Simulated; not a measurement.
## EuH2O2 (model structure) sheet: optical absorption

Aim: how much light one layer of EuH2O2 (model structure) absorbs, and at which energies. The cell was made here by substitution or stacking, whether or not such a phase is known.

Method: DFT, PBE+U, plane-wave PAW, default files, scalar-relativistic, independent-particle optical response without local fields.

## Step 1: The starting structure

The cell holds 5 atoms: 1 Eu, 2 O and 2 H. Cell: a = 3.781 Å, b = 3.781 Å, c = 32.668 Å, α = 90.0°, β = 90.0°, γ = 120.0°. All Ca replaced by Eu in a single layer of CaH2O2. Vacuum lies along c. The height across the vacuum is the one that the program set for its solve, not the one typed.

## Step 2: Relaxation

Spectra hang on bond lengths, so the cell is first brought to its minimum.

This step: DFT, PBE+U, plane-wave PAW, default files, scalar-relativistic, relaxation.

The input, input.yaml:

```yaml
crystal:
  lattice:
    - [3.78106, 0.0, 0.0]
    - [-1.89053, 3.27449401, 0.0]
    - [0.0, 0.0, 20.208727]
  atoms:
    - { symbol: Eu, position: [0.66666667, 0.33333333, 0.5], spin: 7.0 }
    - { symbol: O, position: [0.0, 0.0, 0.5599339] }
    - { symbol: O, position: [0.33333333, 0.66666667, 0.4400661] }
    - { symbol: H, position: [0.0, 0.0, 0.60970386] }
    - { symbol: H, position: [0.33333333, 0.66666667, 0.39029614] }
  periodic: [true, true, false]
magnetization:
  spin_polarized: true
kpoints:
  mp_grid: { grid: [8, 8, 1] }
scf:
  occupations: { method: fermi_dirac, width: 0.05 }
hamiltonian:
  xc: pbe
  pseudopotentials: { kind: paw }
  hubbard: [{ species: Eu, l: f, u_eff: 6 }]
output:
  forces: true
  stress: true
relax:
  f_tol: 0.02
  max_steps: 50
  cell: {}
```

Run with:

```console
dft run input.yaml --threads 4 --pin off --max-ram 8192MiB --backend cpu --events-out ev --progress --plain --runs-dir out
```

Numbers of over 12 decimals in the logs are rounded to 6 here.

What it wrote:

```text
Warning: crystal.periodic: the lattice vector that does not repeat stood 0.000° off the slab's normal, 20.209 Å along it as the deck builds it. The run solves the slab on a vector along the normal, 32.668 Å long, with every atom where it was (on the deck's vector they left 15.77 Å outside them, and the widest stretch free of ions among them is 1.21 Å). A fractional position that the run reports is one of the run's ce [...]
crystal.periodic: the lattice vector that does not repeat stood 0.000° off the slab's normal, 20.209 Å along it as the deck builds it. The run solves the slab on a vector along the normal, 32.668 Å long, with every atom where it was (on the deck's vector they left 15.77 Å outside them, and the widest stretch free of ions among them is 1.21 Å). A fractional position that the run reports is one of the run's cell, which [...]
Eu: projections on atomic orbitals take those of the free atom [Kr 4d10] 4f7 5s2 5p6 5d0 6s2, of charge +0.00 (hamiltonian.pseudopotentials.projection_atoms); the dataset's partial waves leave at most 1.0e-3 of an orbital's norm unspanned inside its sphere
O: projections on atomic orbitals take those of the free atom [He] 2s2 2p4, of charge +0.00 (hamiltonian.pseudopotentials.projection_atoms); the dataset's partial waves leave at most 1.9e-8 of an orbital's norm unspanned inside its sphere
H: projections on atomic orbitals take those of the free atom 1s1, of charge +0.00 (hamiltonian.pseudopotentials.projection_atoms); the dataset's partial waves leave at most 1.2e-11 of an orbital's norm unspanned inside its sphere
Engine: dft, x86_64-unknown-linux-gnu
Pseudopotentials: kind: paw
Pseudopotential: Eu, paw, valence charge 17, recommended cutoff 420 eV (normal), Eu.paw
Pseudopotential: O, paw, valence charge 6, recommended cutoff 420 eV (normal), O.paw
Pseudopotential: H, paw, valence charge 1, recommended cutoff 420 eV (normal), H.paw
Functional definition: PBE
  parameter kappa = 0.804
  parameter beta = 0.066725
  exchange = pbe_x(kappa = kappa, mu = beta*pi^2/3)
  correlation = pbe_c(beta = beta)
Crystal: 5 atoms, lattice volume = 404.463 Å³
Basis set: ecut = 420 eV, 7909 PW (Γ), exchange–correlation on 54×54×450 points (8 copies of the dense FFT grid, shifted against one another)
Bands: 24, of which v1, the nominal top of the filled ones, is band 16 counted from 1 (15 counted from 0)
Symmetry: 12 space group operations
Space group: P-3m1 (ITA 164), of the structure as read, at distance tolerance 7.4e-5 Å
Magnetic group: BNS 164.85 (UNI 1315), of the structure as read, at distance tolerance 7.4e-5 Å
k-points: 10 of 64
Non-local potential: Eu, projectors of the file, l = 0: 3, l = 1: 2, l = 2: 2, l = 3: 3
Non-local potential: O, projectors of the file, l = 0: 2, l = 1: 2, l = 2: 1
Non-local potential: H, projectors of the file, l = 0: 2, l = 1: 1
PAW form: soft (Blöchl's): semilocal exchange-correlation on the pseudo side does not see the compensation charge
PAW one-centre angular grid: Eu, 590 points (default); XC on 64 Gauss nodes
PAW one-centre angular grid: O, 110 points (default); XC on 64 Gauss nodes
PAW one-centre angular grid: H, 110 points (default); XC on 64 Gauss nodes
Initial density: superposition of atomic densities (neutral atoms: chi_scale 0, normalization atom)
Starting moments: Σ|m| = 7 μB on 1 of 5 sites
Initial wavefunctions: pseudopotential atomic-orbital guess
Functional: x = pbe(κ = 0.804, μ = 0.219515), c = pbe(β = 0.066725)
SCF iter   1: F=—  HF=-9939.208146 eV  |F-HF|=—  |Δ(HF+E_count)|=         —  Δρ=1.06e-1 (↑1.06e-1 ↓8.19e-2)  dr2=1.69e1  dr2_m=2.99e1  M=7.000 μB ∫|m|=7.177 μB  β_m=1.00  ethr=3.10e-3  ⟨swp⟩=12.2  Hψ=3061  notcnv=0
preconditioner: auto → Resta (q_TF=auto, 1.778 Å⁻¹)  ε∞=1.4  [insulator: Δε(μ)=5.004 eV  Ē_g=15.460 eV  σ=0.050 eV  W_gap=1.00  n_scr=18 (ndim 8)  ℏωp=9.9 eV  f_vac=0.781  D(μ)=0.00/eV (n_scr^D=0)  ε∞_Penn≈1.4  vacuum switching on, ρ_ref=1.7e-2 e/Å³]
spin=Collinear: Resta preconditioning applied to the charge; magnetization (m = ρ↑ − ρ↓) channel mixes plain (no charge-response kernel on spin).
SCF iter   2: F=—  HF=-9928.380556 eV  |F-HF|=—  |Δ(HF+E_count)|=    1.08e1  Δρ=1.79e-2 (↑1.79e-2 ↓1.17e-2)  dr2=1.87e0  dr2_m=4.68e-1  M=7.000 μB ∫|m|=7.139 μB  β_m=1.00  ethr=3.10e-3  ⟨swp⟩=5.5  Hψ=1553  notcnv=0  defer=47
SCF iter   3: F=—  HF=-9930.799540 eV  |F-HF|=—  |Δ(HF+E_count)|=    2.42e0  Δρ=7.67e-3 (↑7.67e-3 ↓6.69e-3)  dr2=4.17e-1  dr2_m=1.19e-2  M=7.000 μB ∫|m|=7.125 μB  β_m=1.00  ethr=3.10e-3  ⟨swp⟩=7.4  Hψ=1619  notcnv=0  defer=47
SCF iter   4: F=—  HF=-9933.479277 eV  |F-HF|=—  |Δ(HF+E_count)|=    2.68e0  Δρ=2.28e-3 (↑2.28e-3 ↓1.85e-3)  dr2=2.52e-2  dr2_m=9.94e-3  M=7.000 μB ∫|m|=7.115 μB  β_m=0.30  ethr=1.34e-3  ⟨swp⟩=7.2  Hψ=1697  notcnv=0  defer=39
SCF iter   5: F=—  HF=-9935.242337 eV  |F-HF|=—  |Δ(HF+E_count)|=    1.76e0  Δρ=2.31e-3 (↑1.16e-3 ↓2.31e-3)  dr2=9.26e-3  dr2_m=9.23e-3  M=7.000 μB ∫|m|=7.112 μB  β_m=0.30  ethr=8.13e-5  ⟨swp⟩=5.0  Hψ=1423  notcnv=0  defer=39
SCF iter   6: F=—  HF=-9935.902720 eV  |F-HF|=—  |Δ(HF+E_count)|=   6.60e-1  Δρ=2.18e-3 (↑1.10e-3 ↓2.18e-3)  dr2=5.66e-3  dr2_m=9.03e-3  M=7.000 μB ∫|m|=7.109 μB  β_m=0.30  ethr=2.99e-5  ⟨swp⟩=3.9  Hψ=1101  notcnv=0  defer=35
SCF iter   7: F=—  HF=-9936.281323 eV  |F-HF|=—  |Δ(HF+E_count)|=   3.79e-1  Δρ=1.70e-3 (↑1.49e-3 ↓1.70e-3)  dr2=1.70e-4  dr2_m=9.35e-3  M=7.000 μB ∫|m|=7.106 μB  β_m=0.30  ethr=1.83e-5  ⟨swp⟩=3.0  Hψ=983  notcnv=0  defer=32
SCF iter   8: F=—  HF=-9936.453590 eV  |F-HF|=—  |Δ(HF+E_count)|=   1.72e-1  Δρ=1.34e-3 (↑1.34e-3 ↓1.33e-3)  dr2=3.64e-5  dr2_m=6.63e-3  M=7.000 μB ∫|m|=7.106 μB  β_m=0.30  ethr=5.50e-7  ⟨swp⟩=4.5  Hψ=1383  notcnv=0  defer=33
SCF iter   9: F=—  HF=-9936.535837 eV  |F-HF|=—  |Δ(HF+E_count)|=   8.22e-2  Δρ=1.09e-3 (↑1.05e-3 ↓1.09e-3)  dr2=8.78e-6  dr2_m=4.24e-3  M=7.000 μB ∫|m|=7.105 μB  β_m=0.30  ethr=1.18e-7  ⟨swp⟩=3.8  Hψ=1272  notcnv=0  defer=33
Mixer restart at iter 9: flushing history
spin-set hold released at iteration 9 (site moments contracting): the magnetisation degrees of freedom join the quasi-Newton model from the next iteration; the mixer history was flushed
SCF iter  10: F=—  HF=-9936.576255 eV  |F-HF|=—  |Δ(HF+E_count)|=   4.04e-2  Δρ=8.88e-4 (↑8.32e-4 ↓8.88e-4)  dr2=1.14e-5  dr2_m=2.74e-3  M=7.000 μB ∫|m|=7.105 μB  β_m=0.65  ethr=2.83e-8  ⟨swp⟩=3.9  Hψ=1239  notcnv=0  defer=31
[...]
Occupation matrices written to <dir>
--- The result so far, ahead of a search for a lower minimum behind the relaxation; the run's own can be another ---
--- Relaxed structure (6 steps of the walk, 6 accepted, 2 SCFs on fresh bases) ---
  F+E_penalty+E_count = -9936.74698801 eV   max|allowed force component| = 9.544e-3 eV/Å   (the final SCF, on the basis selected at the relaxed cell)
  cell:  # Å, volume = 433.9845 Å³
    - [3.916618, 0, 0]
    - [-1.958309, 3.391890, 0]
    - [0, 0, 32.667901]
  atoms:
    - { symbol: Eu, position: [0.666667, 0.333333, 0.309306] }
    - { symbol: O, position: [-5.5511151231257815e-17, -1.480297360652338e-17, 0.345798] }
    - { symbol: O, position: [0.333333, 0.666667, 0.272813] }
    - { symbol: H, position: [-5.5511151231257815e-17, -1.4802973606523374e-17, 0.375423] }
    - { symbol: H, position: [0.333333, 0.666667, 0.243188] }
--- Search for a lower minimum behind the relaxation: the rows below count on from the relaxation's ---
SCF iter   1: F=—  HF=-9939.411621 eV  |F-HF|=—  |Δ(HF+E_count)|=         —  Δρ=1.03e-1 (↑1.03e-1 ↓7.93e-2)  dr2=1.71e1  dr2_m=3.00e1  M=7.000 μB ∫|m|=7.164 μB  β_m=1.00  ethr=3.10e-3  ⟨swp⟩=12.2  Hψ=3035  notcnv=0
preconditioner: auto → Resta (q_TF=auto, 1.757 Å⁻¹)  ε∞=1.4  [insulator: Δε(μ)=5.183 eV  Ē_g=15.466 eV  σ=0.050 eV  W_gap=1.00  n_scr=18 (ndim 8)  ℏωp=9.6 eV  f_vac=0.784  D(μ)=0.00/eV (n_scr^D=0)  ε∞_Penn≈1.4  vacuum switching on, ρ_ref=1.7e-2 e/Å³]
spin=Collinear: Resta preconditioning applied to the charge; magnetization (m = ρ↑ − ρ↓) channel mixes plain (no charge-response kernel on spin).
SCF iter   2: F=—  HF=-9928.570645 eV  |F-HF|=—  |Δ(HF+E_count)|=    1.08e1  Δρ=1.76e-2 (↑1.76e-2 ↓1.13e-2)  dr2=1.85e0  dr2_m=4.78e-1  M=7.000 μB ∫|m|=7.133 μB  β_m=1.00  ethr=3.10e-3  ⟨swp⟩=5.3  Hψ=1603  notcnv=0  defer=48
SCF iter   3: F=—  HF=-9930.895836 eV  |F-HF|=—  |Δ(HF+E_count)|=    2.33e0  Δρ=7.43e-3 (↑7.43e-3 ↓6.45e-3)  dr2=4.28e-1  dr2_m=1.31e-2  M=7.000 μB ∫|m|=7.121 μB  β_m=1.00  ethr=3.10e-3  ⟨swp⟩=8.2  Hψ=1603  notcnv=0  defer=38
SCF iter   4: F=—  HF=-9933.617055 eV  |F-HF|=—  |Δ(HF+E_count)|=    2.72e0  Δρ=2.00e-3 (↑2.00e-3 ↓1.65e-3)  dr2=2.05e-2  dr2_m=8.59e-3  M=7.000 μB ∫|m|=7.112 μB  β_m=0.30  ethr=1.38e-3  ⟨swp⟩=6.8  Hψ=1602  notcnv=0  defer=38
SCF iter   5: F=—  HF=-9935.332279 eV  |F-HF|=—  |Δ(HF+E_count)|=    1.72e0  Δρ=2.12e-3 (↑1.21e-3 ↓2.12e-3)  dr2=6.69e-3  dr2_m=9.72e-3  M=7.000 μB ∫|m|=7.108 μB  β_m=0.30  ethr=6.62e-5  ⟨swp⟩=5.7  Hψ=1365  notcnv=0  defer=36
SCF iter   6: F=—  HF=-9936.021456 eV  |F-HF|=—  |Δ(HF+E_count)|=   6.89e-1  Δρ=2.07e-3 (↑1.10e-3 ↓2.07e-3)  dr2=4.85e-3  dr2_m=9.28e-3  M=7.000 μB ∫|m|=7.104 μB  β_m=0.30  ethr=2.16e-5  ⟨swp⟩=3.4  Hψ=1087  notcnv=0  defer=28
Mixer restart at iter 6: flushing history
spin-set hold released at iteration 6 (site moments contracting): the magnetisation degrees of freedom join the quasi-Newton model from the next iteration; the mixer history was flushed
SCF iter   7: F=—  HF=-9936.400494 eV  |F-HF|=—  |Δ(HF+E_count)|=   3.79e-1  Δρ=1.81e-3 (↑1.17e-3 ↓1.81e-3)  dr2=1.48e-3  dr2_m=8.58e-3  M=7.000 μB ∫|m|=7.102 μB  β_m=0.62  ethr=1.56e-5  ⟨swp⟩=2.7  Hψ=919  notcnv=0  defer=27
SCF iter   8: F=—  HF=-9936.746480 eV  |F-HF|=—  |Δ(HF+E_count)|=   3.46e-1  Δρ=6.71e-4 (↑5.67e-4 ↓6.71e-4)  dr2=2.96e-3  dr2_m=7.23e-4  M=7.000 μB ∫|m|=7.100 μB  β_m=0.62  ethr=4.78e-6  ⟨swp⟩=5.2  Hψ=1454  notcnv=0  defer=27
SCF iter   9: F=—  HF=-9936.747125 eV  |F-HF|=—  |Δ(HF+E_count)|=   6.45e-4  Δρ=4.84e-4 (↑4.84e-4 ↓3.46e-4)  dr2=1.25e-3  dr2_m=3.70e-4  M=7.000 μB ∫|m|=7.099 μB  β_m=0.59  ethr=4.78e-6  ⟨swp⟩=3.3  Hψ=1020  notcnv=0  defer=24
SCF iter  10: F=—  HF=-9936.746988 eV  |F-HF|=—  |Δ(HF+E_count)|=   1.37e-4  Δρ=2.05e-4 (↑2.05e-4 ↓1.41e-4)  dr2=1.15e-4  dr2_m=9.44e-5  M=7.000 μB ∫|m|=7.099 μB  β_m=0.80  ethr=4.03e-6  ⟨swp⟩=2.3  Hψ=667  notcnv=0  defer=24
SCF iter  11: F=—  HF=-9936.747001 eV  |F-HF|=—  |Δ(HF+E_count)|=   1.26e-5  Δρ=5.98e-5 (↑4.86e-5 ↓5.98e-5)  dr2=3.67e-5  dr2_m=1.24e-6  M=7.000 μB ∫|m|=7.100 μB  β_m=0.61  ethr=3.70e-7  ⟨swp⟩=2.8  Hψ=870  notcnv=0  defer=24
SCF iter  12: F=—  HF=-9936.746988 eV  |F-HF|=—  |Δ(HF+E_count)|=   1.26e-5  Δρ=1.34e-5 (↑1.01e-5 ↓1.34e-5)  dr2=4.49e-7  dr2_m=3.81e-7  M=7.000 μB ∫|m|=7.100 μB  β_m=0.75  ethr=1.18e-7  ⟨swp⟩=2.3  Hψ=793  notcnv=0  defer=24
SCF iter  13: F=-9936.746988 eV  HF=-9936.746988 eV  |F-HF|=2.19e-9  |Δ(HF+E_count)|=   8.63e-9  Δρ=1.09e-6 (↑8.94e-7 ↓1.09e-6)  dr2=5.22e-9  dr2_m=2.04e-9  M=7.000 μB ∫|m|=7.100 μB  ethr=3.23e-10  ⟨swp⟩=4.7  Hψ=1373  notcnv=0
SCF 1 converged in 13 iterations: F = -9936.746988 eV  dr2 = 5.22e-9
WARN: a single-point calculation of the run's input, under the relaxation's own `scf.mixing.negative_modes` where the relaxation goes by `scf.lower_state_search: light` itself or types `scf.max_iter`, was made at the relaxed geometry, from the atoms, in 13 SCF iterations in all. It converged +0.0 meV from the relaxation's final energy, with moments (6.77, -0.01, -0.01, 0.00, 0.00 Bohr magnetons, atom by atom), which  [...]
SCF converged after 8 iterations
an eigenvalue changed by more than its tolerance at an iteration that met the thresholds in force, so the SCF went on 2 times, its first undamped step at iteration 7: the last check found none over its tolerance
Magnetization: 7.0000 μB (19.0000 up, 12.0000 down)
Absolute magnetization: 7.0995 μB (∫|ρ↑−ρ↓|, with the PAW one-centre terms)
Spin contamination: 0.0062 ħ² per cell (⟨S²⟩ above its minimum at these occupations)
Per-site moments (μB) at R_I (Å): [(6.769189, 1.054461), (-0.010946, 0.399212), (-0.010946, 0.399212), (0.000313568, 0.399212), (0.000313568, 0.399212)]
Free energy (F): -9936.746988 eV
Harris-Foulkes:  -9936.746988 eV  (|F-HF|=2.91e-11)
Internal energy: -9936.746988 eV  (E = F + TS)
E sigma→0 (E₀):  -9936.746988 eV
Entropy (-TS):   -0.000000 eV (-0.000 meV/atom)
Fermi energy:    -1.980207 eV
--- Per-component energies (eV) ---
  E_band       = -388.078707
  E_kinetic    = 728.339779
  E_local      = -48687.377572  (includes V_loc(G=0)·N_el)
  E_nonlocal   = 582.867049
  E_hartree    = 23862.407979
  E_xc         = -341.932861
  E_vxc        = -413.093036  (∫ρ·V_xc dr)
  E_hubbard    = 0.092896  (on-site DFT+U / exact-exchange correction)
  E_vhub       = -20.823970  (the Hubbard potential's part of the band-sum identity)
  E_paw        = -6710.963479  (= ΣΔE_a)
  E_vpaw       = -302.809530  (= ΣTr[D̂ρ^β])
  E_aug_tail   = 0.002372  (compensation charges beyond the density's cutoff)
  E_ewald      = 20629.816850
  E_smearing   = -0.000000  (= −TS)
  E_closure    = -0.000000  (closes the sum)
  Σ components = -9936.746988   (vs F -9936.746988, Δ=0.00e0)
--- Forces (eV/Å), atoms counted from 1 ---
  atom   1  Eu     0.00000000     0.00000000     0.00000000
  atom   2  O      0.00000000     0.00000000    -0.00873847
  atom   3  O     -0.00000000    -0.00000000     0.00873847
  atom   4  H     -0.00000000     0.00000000     0.00954419
  atom   5  H      0.00000000    -0.00000000    -0.00954419
  max |Σ_I F_I| component: 4.63e-18 eV/Å
--- 2D stress c σ (N/m, compression-positive) ---
        0.017089      -0.000000      -0.000000
        0.000000       0.017089       0.000000
       -0.000000       0.000000       0.000000
  P = ½ c Tr σ = 0.0171 N/m
--- Relaxed structure (6 steps of the walk, 6 accepted, 2 SCFs on fresh bases) ---
  F+E_penalty+E_count = -9936.74698801 eV   max|allowed force component| = 9.544e-3 eV/Å   (the final SCF, on the basis selected at the relaxed cell)
  cell:  # Å, volume = 433.9845 Å³
    - [3.916618, 0, 0]
    - [-1.958309, 3.391890, 0]
    - [0, 0, 32.667901]
  atoms:
    - { symbol: Eu, position: [0.666667, 0.333333, 0.309306] }
    - { symbol: O, position: [-5.5511151231257815e-17, -1.480297360652338e-17, 0.345798] }
    - { symbol: O, position: [0.333333, 0.666667, 0.272813] }
    - { symbol: H, position: [-5.5511151231257815e-17, -1.4802973606523374e-17, 0.375423] }
    - { symbol: H, position: [0.333333, 0.666667, 0.243188] }
```

Run time: 37 s. Hardware: 4 threads of Intel Xeon Platinum 8488C (Sapphire Rapids), shared host; peak memory 1 GiB; 2.1 min of CPU time.

With the open boundary the program solves in a cell lengthened to 32.7 Å along the normal; volumes below are of that cell.

The steps of the relaxation:

```tsv
step	energy less that of the first step (eV)	largest force component (eV/Å)	volume (Å³)
1	0.0000	1.8853	404.46
2	-0.0874	0.5328	421.72
3	-0.0986	0.3484	435.19
4	-0.1080	0.0169	430.06
5*	-0.1281	0.0194	430.06
6	-0.1274	0.0274	432.76
7	-0.1269	0.0101	433.98
8*	-0.1293	0.0095	433.98
8*	-0.1293	0.0095	433.98
```

Relaxation steps marked * repeat the geometry before them on a plane-wave basis chosen anew for their cell, so energy and pressure can jump there.

Forces are held to the 12 operations that the run works with; a distortion that breaks them can't arise in this run.

```tsv
cell as run	before	after	change
a (Å)	3.781	3.917	+3.6 %
b (Å)	3.781	3.917	+3.6 %
```

The atoms that moved most (Å, along periodic axes as changes of fractional coordinates times the final cell, across vacuum about the mean position):

```tsv
atom	dx	dy	dz	length
H4	0.000	0.000	-0.057	0.057
H5	0.000	0.000	0.057	0.057
O2	0.000	0.000	-0.019	0.019
O3	0.000	0.000	0.019	0.019
```

The relaxation ends with a largest force component of 0.0095 eV/Å.

(Part 1 of 2 ends here.)

[Logs are printed without paths, hosts, clocks, repeated set-up lines and the standing remarks that a program may print on its own settings, such as how far it seeks lower states.]

[Hosts, paths, dates, database ids (printed as entryN), source tags and the programs' standing remarks are cut or masked in the printed files.]
